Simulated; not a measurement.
# Quasiparticle gap of SrSnO3 (Pm-3m), part 2 of 2

Aim: the quasiparticle gap of SrSnO3 (Pm-3m), starting from LDA.

LDA, then G0W0 on it, plane waves, PAW. Known limits of the many-body steps: finite bands, screening cutoff and k mesh; no spin-orbit coupling in G0W0.

So far. Step 2 (The LDA band structure): Over mesh and path the gap is 1.624 eV, from k = (0.500, 0.500, 0.500) to k = Γ. The least direct gap found is 2.486 eV, at k = Γ. Step 3 (G0W0 on the 4×4×4 mesh): Over 6 of 10 irreducible mesh points the G0W0 gap is 3.487 eV, from k = (-0.500, -0.500, -0.500) to k = Γ. The LDA gap of this run on the mesh is 1.622 eV. The two states that bound the G0W0 gap lie that far apart at the start, so the correction of the gap is 3.487 − 1.622 = +1.865 eV.

The database entry behind the starting cell is an old determination (1946), so it need not match the best structure at ambient conditions.

In doubt: masses and optical values from hybrid runs of this build are listed as unsure (in some of the runs), which bears on the screening that GW takes from such a start.

## 4. Spin-orbit coupling

This run has two-component orbitals with spin-orbit coupling.

This step: DFT, LDA with spin-orbit coupling, plane waves, PAW.

input.yaml reads:

```yaml
crystal:
  lattice:
    - [4.0254, 0.0, 0.0]
    - [0.0, 4.0254, 0.0]
    - [0.0, 0.0, 4.0254]
  atoms:
    - { symbol: Sr, position: [0.5, 0.5, 0.5] }
    - { symbol: Sn, position: [0.0, 0.0, 0.0] }
    - { symbol: O, position: [0.5, 0.0, 0.0] }
    - { symbol: O, position: [0.0, 0.5, 0.0] }
    - { symbol: O, position: [0.0, 0.0, 0.5] }
kpoints:
  mp_grid: { grid: [6, 6, 6] }
  band_path:
    path: [[0.0, 0.0, 0.0], [0.0, 0.5, 0.0], [0.5, 0.5, 0.0], [0.5, 0.5, 0.5]]
    npoints: 1
hamiltonian:
  xc: lda
scf:
  occupations: { method: fixed }
  n_extra_bands: 10
magnetization:
  noncollinear: true
  spin_orbit: true
output:
  eigenvalues: true
```

Launch:

```
dft run input.yaml --threads 3 --pin off --max-ram 92160MiB --backend cuda --events-out ev --progress --plain --runs-dir out --devices 1 --max-vram 13GiB  # rebuilt from the run's record
```

Numbers of over 12 decimals in the logs are rounded to 6 here.

Log:

```text
[...]
GPUs: using 1 of 1 available (devices: 1).
[...]
non-collinear run that drives no moment, with spin-orbit: no starting moment large enough to seed its density (crystal.atoms[].spin), no starting occupations that ask for one, no magnetisation constraint and no magnetic field, so the semilocal B_xc is pinned to zero
[...]
GPU FFT provider: cuFFT
GPU libraries: cuBLAS 13.8.2, cuFFT 12.4.0, cuSOLVER 12.3.4
Crystal: 5 atoms, lattice volume = 65.227 Å³
Basis set: ecut = 420 eV, 1309 PW (Γ)
Bands: 52, of which v1, the nominal top of the filled ones, is band 42 counted from 1 (41 counted from 0)
Symmetry: 48 space group operations + 48 with time reversal
[...]
k-points: 20 of 216
Projection manifold: j_resolved (fully-relativistic pseudo-atomic orbitals)
[...]
GPU buffer pool allocated for 19683 grid points (all kernels)
[...]
SCF iter   1: F=—  HF=-10996.995666 eV  |F-HF|=—  |Δ(HF+E_count)|=         —  Δρ=5.89e-2  dr2=2.12e0  dr2_m=0.00e0 (ungated)  ethr=3.10e-3  |M|=0.00e0 ∫|m|=0.00e0 μB  |m|>n=0.0e0 m-floor=0.0e0 τ_xc=0.0e0  β_m=0.30  ⟨swp⟩=8.3  Hψ=2519  notcnv=0  defer=104
[...]
spin=Noncollinear: Resta preconditioning applied to the charge; magnetization (m_x, m_y, m_z) channels mix plain (no charge-response kernel on spin).
SCF iter   2: F=—  HF=-10996.629347 eV  |F-HF|=—  |Δ(HF+E_count)|=   3.66e-1  Δρ=4.21e-2  dr2=1.14e0  dr2_m=0.00e0 (ungated)  ethr=3.10e-3  |M|=0.00e0 ∫|m|=0.00e0 μB  |m|>n=0.0e0 m-floor=0.0e0 τ_xc=0.0e0  β_m=0.65  ⟨swp⟩=3.5  Hψ=718  notcnv=0  defer=96
[...]
SCF iter   8: F=-10996.192736 eV  HF=-10996.192736 eV  |F-HF|=6.88e-10  |Δ(HF+E_count)|=   3.58e-8  Δρ=4.31e-6  dr2=1.18e-8  dr2_m=0.00e0 (ungated)  ethr=2.38e-10  |M|=0.00e0 ∫|m|=0.00e0 μB  |m|>n=0.0e0 m-floor=0.0e0 τ_xc=0.0e0  ⟨swp⟩=16.8  Hψ=2731  notcnv=0
SCF 1 converged in 8 iterations: F = -10996.192736 eV  dr2 = 1.18e-8
[...]
concurrent solve slots: 2 of 3 are kept, ahead of what memory takes: no pass of the eigensolver takes more rounds on 2
[...]
SCF converged after 8 iterations
Magnetization: |M| = 0.0000 μB,  M = (+0.0000, +0.0000, +0.0000) μB
Absolute magnetization: 0.0000 μB (∫|m|)
  site 0: m = (+0.0000, +0.0000, +0.0000) μB, |m| = 0.0000 μB  (R = 1.17 Å)
  site 1: m = (+0.0000, +0.0000, +0.0000) μB, |m| = 0.0000 μB  (R = 0.83 Å)
  site 2: m = (+0.0000, +0.0000, +0.0000) μB, |m| = 0.0000 μB  (R = 0.83 Å)
  site 3: m = (+0.0000, +0.0000, +0.0000) μB, |m| = 0.0000 μB  (R = 0.83 Å)
  site 4: m = (+0.0000, +0.0000, +0.0000) μB, |m| = 0.0000 μB  (R = 0.83 Å)
Free energy (F): -10996.192736 eV
[...]
Internal energy: -10996.192736 eV  (E = F + TS)
E sigma→0 (E₀):  -10996.192736 eV
Fermi energy:    9.542489 eV
[...]
--- Band table (eV; the first three rows and the last of 20) ---
  k-point 0: bands = [... 38 lower, 8.6988, 8.6988, 8.6988, 8.6988, 11.1676, 11.1676, 14.6622, 14.6622, ... 6 higher]
  k-point 1: bands = [... 38 lower, 8.5801, 8.5801, 8.6287, 8.6287, 12.1360, 12.1360, 15.0554, 15.0554, ... 6 higher]
  k-point 2: bands = [... 38 lower, 8.4071, 8.4071, 8.4526, 8.4526, 13.9916, 13.9916, 15.9115, 15.9115, ... 6 higher]
  k-point 19: bands = [... 38 lower, 9.5425, 9.5425, 9.5425, 9.5425, 14.9479, 14.9479, 15.1494, 15.1494, ... 6 higher]
```

Run time: 5 s. Hardware: 1 × NVIDIA H100 80GB HBM3 (shared by 6 runs) with 3 threads of AMD EPYC 7R13 (Zen 3), shared host; peak memory 0.95 GiB.

Numbers from this step:

| Quantity | Value |
| --- | --- |
| gap | 1.625 eV |
| valence top at | R |
| conduction bottom at | Γ |
| least direct gap | 2.469 eV |

Over mesh and listed points the gap is 1.625 eV, from k = (0.500, 0.500, 0.500) to k = Γ. The least direct gap found is 2.469 eV, at k = Γ. LDA+SOC against LDA: 1.625 − 1.624 = +0.001 eV, with the same mesh, set of files (read in its fully relativistic form for the spin-orbit run) and cutoff, and both edges at the same k points. The spin-orbit run sees mesh and listed points alone, so its gap is an upper bound: the coupling can move an edge off these points, and the change over the zone, its sign included where it is small, is not known.

## 5. The runs together

Each gap is the least one over the points named; times are wall times on shared hosts, not benchmarks. A G0W0 time includes the run's own self-consistent start. Runs with listed points see these and the mesh alone, so an edge that moves elsewhere is missed. Rows marked * are further runs, not shown as steps, whose inputs differ from the G0W0 step on the same start in the columns given; solver thresholds can differ too. Symmetry makes (0.500, 0.500, 0.500) and (-0.500, -0.500, -0.500) one point.

```csv
level,mesh,"files, cutoff","bands summed, screening",points,gap (eV),valence top,conduction bottom,least direct gap (eV),time
LDA,6×6×6,"soft_2 PAW, 420 eV",-,mesh and path,1.624,"(0.500, 0.500, 0.500)",Γ,2.486,6.3 s
LDA+SOC,6×6×6,"soft_2 PAW, 420 eV",-,mesh and listed points,1.625,"(0.500, 0.500, 0.500)",Γ,2.469,5 s
G0W0@LDA*,4×4×4,"soft_2 PAW, 420 eV","105, 69 eV",6 of 10 irreducible mesh points,3.482,"(-0.500, -0.500, -0.500)",Γ,4.328,7.9 s
G0W0@LDA*,4×4×4,"soft_2 PAW, 420 eV","261, 138 eV",6 of 10 irreducible mesh points,3.453,"(-0.500, -0.500, -0.500)",Γ,4.312,11 s
G0W0@LDA,4×4×4,"soft_2 PAW, 420 eV","537, 230 eV",6 of 10 irreducible mesh points,3.487,"(-0.500, -0.500, -0.500)",Γ,4.337,16 s
G0W0@LDA*,4×4×4,"soft_2 PAW, 420 eV","537, 230 eV, plasmon pole",6 of 10 irreducible mesh points,3.477,"(-0.500, -0.500, -0.500)",Γ,4.354,13 s
```

## 6. What came out

| Item | Value |
| --- | --- |
| LDA gap over mesh and path | 1.624 eV, from k = (0.500, 0.500, 0.500) to k = Γ |
| G0W0@LDA gap over 6 of 10 irreducible mesh points | 3.487 eV, from k = (-0.500, -0.500, -0.500) to k = Γ |
| LDA+SOC gap over mesh and listed points | 1.625 eV |
| GW settings | 4×4×4 mesh, 516 empty bands, screening to 230 eV |
| known limits | finite bands, screening cutoff and k mesh; no spin-orbit coupling in G0W0 |

Over 6 of 10 irreducible mesh points the G0W0 gap is 3.487 eV, from k = (-0.500, -0.500, -0.500) to k = Γ. The LDA gap of this run on the mesh is 1.622 eV. The two states that bound the G0W0 gap lie that far apart at the start, so the correction of the gap is 3.487 − 1.622 = +1.865 eV. The valence state moves by 8.590 − 9.539 = −0.949 eV and the conduction state by 12.076 − 11.161 = +0.915 eV, on the run's own scale; with 105 bands the edge states move by −0.363 and +1.497 eV, so the split between the edges depends on the bands and cutoff. Both edges that LDA shows over mesh and path lie at k points where levels were corrected. Levels at other points were not corrected, so a lower G0W0 gap elsewhere in the zone is not ruled out. From 105 bands and 69 eV to 537 bands and 230 eV the gap moves by 3.487 − 3.482 = +0.005 eV (rung by rung 3.482, 3.453, 3.487 eV); bands and screening cutoff rise together, so their parts are not told apart. The gap turns back along the series (3.482, 3.453, 3.487 eV), so no line is drawn and the limit is not known. With the plasmon pole model in place of the contour deformation model and all else as in the G0W0@LDA row with 537 bands, the gap differs by 3.477 − 3.487 = −0.010 eV. G0W0 on other starts in this series, not shown as steps and not all at these settings: 4.368 eV on HSE06 (4×4×4, soft_2 PAW, 537 bands, 230 eV) and 4.574 eV on PBE0 (4×4×4, soft_2 PAW, 537 bands, 230 eV). LDA+SOC against LDA: 1.625 − 1.624 = +0.001 eV, with the same mesh, set of files (read in its fully relativistic form for the spin-orbit run) and cutoff, and both edges at the same k points. The spin-orbit run sees mesh and listed points alone, so its gap is an upper bound: the coupling can move an edge off these points, and the change over the zone, its sign included where it is small, is not known. What spin-orbit coupling does to the G0W0 levels was not computed, so no sum with the G0W0 gap is formed. The G0W0 runs are scalar-relativistic. This is the ideal cubic cell; tilts or off-centring, which many perovskites show locally, are not in it. No pair of G0W0 runs that differ in the mesh alone is shown (4×4×4 is a supercell whose nearest images lie 16 Å apart), so the error from the mesh is not known here. G0W0@LDA runs of this series with other atomic data on the same mesh, not shown as steps, give 3.668 eV (hard PAW, 930 eV, 790 bands, screening to 299 eV); where bands and cutoffs differ too, the part of the files is not isolated.

[Paths, hosts, dates, memory and timing lines, banners, echoed tables and standing remarks are left out of the program output.]

[Logs are printed without paths, hosts, clocks, repeated set-up lines and the standing remarks that a program may print on its own settings, such as how far it seeks lower states.]

[Runs of the session that timed out or met a known fault of the program may be left out.]

[Cells called generated may have been cut or substituted from an entry of the Crystallography Open Database or the Materials Project.]

[Hosts, paths, dates, database ids (printed as entryN), source tags and the programs' standing remarks are cut or masked in the printed files.]

[Where an RPA ε∞ is given, it is that of the G0W0 mesh and is not shown converged in it. Names of k-points follow the symmetry that the program found, which can be lower than the space group named. Band edges on a path are those of the sampled points; other points can move an edge, and change direct to indirect where valleys lie close.]

[Hybrid gaps are those of their k-mesh and are not shown converged in it.]
